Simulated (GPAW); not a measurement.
Planning a run of GPAW 26.7.0 on CsBr (Pm-3m). The input:

```python
import json
import numpy as np
from gpaw.mpi import world
from gpaw.response.g0w0 import G0W0

gw = G0W0('full.gpw',
    filename='gw',
    kpts=[0],
    bands=(6, 10),
    ecut=160.0,
    integrate_gamma='WS',
    ppa=True,
    ecut_extrapolation=True)
gw.calculate()
res = {mode: {k: v for k, v in r.items() if k != 'sigma_eskwn'}
       for mode, r in gw.all_results.items()}

if world.rank == 0:
    with open('result.json', 'w') as f:
        json.dump(res, f, default=lambda x: x.tolist())
```

The database entry behind the starting cell differs from later determinations by our own check (0.1 to 0.3 % short, probably kX units), so it need not match the best structure at ambient conditions.

```sh
mpirun -n 4 gpaw python run.py
```

The stored states that it reads are on a 4×4×4 mesh. Symmetry: Pm-3m, No. 221, cubic system. Conventional cell: a = 4.286 Å, b = 4.286 Å, c = 4.286 Å, α = 90.00°, β = 90.00°, γ = 90.00°. Nearest to Cs lie 8 Br at 3.71 Å. Nearest to Br lie 8 Cs at 3.71 Å. Farther neighbours and most contacts between anions are not listed.

Question: Estimate wall time and host memory on 4 MPI ranks of Intel Xeon 6975P-C (Granite Rapids), shared host.

It took 3.6 min; on shared hardware allow 1.8 min to 7.1 min. Peak host memory was 1.4 GiB.

The screening grows as filled bands × empty bands × pairs of k points, times the square of the screening basis for the matrix.

[Paths, hosts, dates, memory and timing lines, banners, echoed tables and standing remarks are left out of the program output.]

[Logs are printed without paths, hosts, clocks, repeated set-up lines and the standing remarks that a program may print on its own settings, such as how far it seeks lower states.]

[Runs of the session that timed out or met a known fault of the program may be left out.]

[Hosts, paths, dates, database ids (printed as entryN), source tags and the programs' standing remarks are cut or masked in the printed files.]
